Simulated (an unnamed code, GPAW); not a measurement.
# KGeF3 (model structure): convergence and level of theory in optics, part 2 of 2

Settings are changed, step by step, from a base run on KGeF3 (model structure). The structure is a model built here, which may or may not match a known phase. It was built so: All Pb replaced by Ge and Rb replaced by K in the Pm-3m structure of RbPbF3. The cell is first relaxed with the unnamed code.

GPAW 26.7.0; DFT, LDA, plane-wave PAW (GPAW data sets), scalar-relativistic, RPA, optical limit.

So far, electronic dielectric constant ε∞, mean over x, y and z (by symmetry where fewer were run): step 5 (dielectric function, RPA) 4.26.

### 8. Bootstrap kernel with scissors of 1 eV

A long-range kernel whose strength is iterated with ε.

This step: DFT, LDA, plane-wave PAW (GPAW data sets), scalar-relativistic, linear-response TDDFT with the bootstrap kernel, optical limit (GPAW 26.7.0).

File df.py:

```python
from gpaw.response.df import DielectricFunction

df = DielectricFunction('full.gpw', frequencies={'type': 'nonlinear', 'domega0': 0.03, 'omega2': 8},
                        ecut=30,
                        eta=0.15,
                        nbands=45,
                        eshift=1,
                        txt='df.txt')
for direction in ['x']:
    df.get_dielectric_function(xc='Bootstrap', direction=direction, filename=f'df_{direction}.csv')
```

Launch:

```sh
$ OMP_NUM_THREADS=1 python df.py
```

Numbers of over 12 decimals in the logs are rounded to 6 here.

Output:

```text
Using integrator: PointIntegrator
NonLinearFrequencyDescriptor(from 0.000 to 54.352 eV, 476 points)
Nonperiodic BCs:  [False False False]
Using integrator: PointIntegrator
NonLinearFrequencyDescriptor(from 0.000 to 54.352 eV, 476 points)
Nonperiodic BCs:  [False False False]

Calculating chi0 body with:
    Ground state adapter containing:
    Number of spins: 1
    Number of kpoints: 216
    Number of irreducible kpoints: 20
    Number of completely occupied states: 17
    Number of partially occupied states: 17

    Linear response parametrization:
    q_c: [0.0, 0.0, 0.0]
[...]
Calculating chi0 optical extensions with:
    Ground state adapter containing:
    Number of spins: 1
    Number of kpoints: 216
    Number of irreducible kpoints: 20
    Number of completely occupied states: 17
    Number of partially occupied states: 17

    Linear response parametrization:
    Number of frequency points: 476
    Planewave cutoff: 30.0
    Number of bands: 45
    Number of planewaves: 27
    Broadening (eta): 0.15
Integrating chi0 head and wings.

Symmetries of q_c:
    Direct symmetries (Uq -> q): 48
    Indirect symmetries (TUq -> q): 0
In total 48 allowed symmetries.

20 groups of equivalent kpoints. 90.740741% reduction.

Integral kind: spectral function wings
```

Read-outs, printed or worked out from the files:

```
electronic dielectric constant ε∞, mean over x, y and z (by symmetry where fewer were run) : 4.364
```

The Im ε has structure finer than the step of the table below, so its rows give means over 0.5 eV, whole bins alone (the curve runs from 0 to 15.0 eV). Peaks (eV: height): base run 1.42: 1.80, 2.24: 3.18, 3.14: 3.01, 3.81: 4.23, 4.61: 2.99, 8.33: 3.06, 9.75: 2.16; bootstrap kernel with scissors of 1 eV 2.39: 3.30, 3.18: 5.58, 3.89: 4.89, 4.75: 5.45, 5.56: 3.40, 9.22: 3.38, 10.66: 2.11.

The runs together. The Im ε by photon energy; means over each step:

| photon energy (eV) | base run | bootstrap kernel with scissors of 1 eV |
| --- | --- | --- |
| 0.5 | 0.0665 | 0.0302 |
| 1.0 | 0.322 | 0.0727 |
| 1.5 | 1.20 | 0.165 |
| 2.0 | 1.55 | 0.688 |
| 2.5 | 1.59 | 2.17 |
| 3.0 | 2.63 | 3.06 |
| 3.5 | 2.63 | 2.43 |
| 4.0 | 3.27 | 4.26 |
| 4.5 | 2.52 | 3.91 |
| 5.0 | 2.49 | 3.65 |
| 5.5 | 1.53 | 2.86 |
| 6.0 | 1.37 | 2.50 |
| 6.5 | 0.645 | 1.49 |
| 7.0 | 0.728 | 1.42 |
| 7.5 | 1.25 | 0.678 |
| 8.0 | 2.12 | 0.890 |
| 8.5 | 2.57 | 1.63 |
| 9.0 | 1.62 | 2.67 |
| 9.5 | 1.70 | 2.56 |
| 10.0 | 1.43 | 1.59 |
| 10.5 | 0.808 | 1.75 |
| 11.0 | 0.951 | 1.32 |
| 11.5 | 1.08 | 0.812 |
| 12.0 | 1.44 | 0.997 |
| 12.5 | 1.44 | 1.20 |
| 13.0 | 1.38 | 1.53 |
| 13.5 | 1.27 | 1.47 |
| 14.0 | 1.06 | 1.38 |
| 14.5 | 0.989 | 1.24 |

ε∞ goes from 4.26 to 4.36. Kernel and scissors change together here, so their effects are mixed.

### 9. Long-range kernel, α = 0.1 with scissors of 0.5 eV

The long-range kernel −α/q² adds an attraction of electron and hole with one typed parameter; it suits continuum excitons, not bound series.

This step: DFT, LDA, plane-wave PAW (GPAW data sets), scalar-relativistic, linear-response TDDFT with the long-range kernel, α = 0.1, optical limit (GPAW 26.7.0).

File df.py:

```python
from gpaw.response.df import DielectricFunction

df = DielectricFunction('full.gpw', frequencies={'type': 'nonlinear', 'domega0': 0.03, 'omega2': 8},
                        ecut=30,
                        eta=0.15,
                        nbands=45,
                        eshift=0.5,
                        txt='df.txt')
for direction in ['x']:
    df.get_dielectric_function(xc='LR0.1', direction=direction, filename=f'df_{direction}.csv')
```

Launch:

```sh
$ OMP_NUM_THREADS=1 python df.py
```

Output:

```text
Using integrator: PointIntegrator
NonLinearFrequencyDescriptor(from 0.000 to 54.352 eV, 476 points)
Nonperiodic BCs:  [False False False]
Using integrator: PointIntegrator
NonLinearFrequencyDescriptor(from 0.000 to 54.352 eV, 476 points)
Nonperiodic BCs:  [False False False]

Calculating chi0 body with:
    Ground state adapter containing:
    Number of spins: 1
    Number of kpoints: 216
    Number of irreducible kpoints: 20
    Number of completely occupied states: 17
    Number of partially occupied states: 17

    Linear response parametrization:
    q_c: [0.0, 0.0, 0.0]
[...]
Calculating chi0 optical extensions with:
    Ground state adapter containing:
    Number of spins: 1
    Number of kpoints: 216
    Number of irreducible kpoints: 20
    Number of completely occupied states: 17
    Number of partially occupied states: 17

    Linear response parametrization:
    Number of frequency points: 476
    Planewave cutoff: 30.0
    Number of bands: 45
    Number of planewaves: 27
    Broadening (eta): 0.15
Integrating chi0 head and wings.

Symmetries of q_c:
    Direct symmetries (Uq -> q): 48
    Indirect symmetries (TUq -> q): 0
In total 48 allowed symmetries.

20 groups of equivalent kpoints. 90.740741% reduction.

Integral kind: spectral function wings
```

This step gave:

- electronic dielectric constant ε∞, mean over x, y and z (by symmetry where fewer were run): 3.972

The Im ε has structure finer than the step of the table below, so its rows give means over 0.5 eV, whole bins alone (the curve runs from 0 to 15.0 eV). Peaks (eV: height): base run 1.42: 1.80, 2.24: 3.18, 3.14: 3.01, 3.81: 4.23, 4.61: 2.99, 8.33: 3.06, 9.75: 2.16; long-range kernel, α = 0.1 with scissors of 0.5 eV 1.91: 1.90, 2.74: 3.35, 3.64: 3.15, 4.29: 4.42, 5.08: 3.02, 8.83: 3.10, 10.24: 2.18.

The runs together. Im ε against photon energy; means over each step:

```
photon energy (eV)  base run  long-range kernel, α = 0.1 with scissors of 0.5 eV
               0.5    0.0665                                              0.0328
               1.0     0.322                                              0.0897
               1.5      1.20                                               0.358
               2.0      1.55                                                1.27
               2.5      1.59                                                1.66
               3.0      2.63                                                1.66
               3.5      2.63                                                2.78
               4.0      3.27                                                2.75
               4.5      2.52                                                3.35
               5.0      2.49                                                2.57
               5.5      1.53                                                2.52
               6.0      1.37                                                1.54
               6.5     0.645                                                1.39
               7.0     0.728                                               0.651
               7.5      1.25                                               0.745
               8.0      2.12                                                1.29
               8.5      2.57                                                2.18
               9.0      1.62                                                2.58
               9.5      1.70                                                1.62
              10.0      1.43                                                1.71
              10.5     0.808                                                1.42
              11.0     0.951                                               0.809
              11.5      1.08                                               0.957
              12.0      1.44                                                1.10
              12.5      1.44                                                1.45
              13.0      1.38                                                1.45
              13.5      1.27                                                1.38
              14.0      1.06                                                1.28
              14.5     0.989                                                1.06
```

ε∞ goes from 4.26 to 3.97. Kernel and scissors change together here, so their effects are mixed.

### 10. Runs side by side

Results by setting:

| no. | run | electronic dielectric constant ε∞, mean over x, y and z (by symmetry where fewer were run) |
| --- | --- | --- |
| 1 | dielectric function, RPA | 4.259 |
| 2 | local-field cutoff, 100 eV | 4.116 |
| 3 | tetrahedron sum | 4.066 |
| 4 | bootstrap kernel with scissors of 1 eV | 4.364 |
| 5 | long-range kernel, α = 0.1 with scissors of 0.5 eV | 3.972 |

### 11. What came out

```
electronic dielectric constant ε∞, mean over x, y and z (by symmetry where fewer were run) (RPA) : 4.26
```

What this shows: ε∞ moves most in “long-range kernel, α = 0.1 with scissors of 0.5 eV” (-7 %), “tetrahedron sum” (-5 %) and “local-field cutoff, 100 eV” (-3 %). On the mesh the gap is 1.42 eV and the least direct gap 1.42 eV. Across the runs of step 10 the electronic dielectric constant ε∞, mean over x, y and z (by symmetry where fewer were run) runs from 3.97 (long-range kernel, α = 0.1 with scissors of 0.5 eV) to 4.36 (bootstrap kernel with scissors of 1 eV). In the base spectrum excitons and phonon-assisted transitions are missing; LDA gaps are as a rule too small, which pulls the onset down and ε∞ up. Long-range and bootstrap kernels model the attraction of electron and hole only roughly. In this version of GPAW the matrix elements of the optical limit are incomplete, which can lower ε − 1 by up to a tenth where first-row anions or d states rule, and shift it by more in d metals. In the base run the sum runs over mesh points 0.24 Å⁻¹ apart with no interpolation, so peaks are partly noise of the mesh and static values carry its error.

[Machine, clock and banner lines and Python warnings are left out of the logs.]

[Logs are printed without paths, hosts, clocks, repeated set-up lines and the standing remarks that a program may print on its own settings, such as how far it seeks lower states.]

[Hosts, paths, dates, database ids (printed as entryN), source tags and the programs' standing remarks are cut or masked in the printed files.]
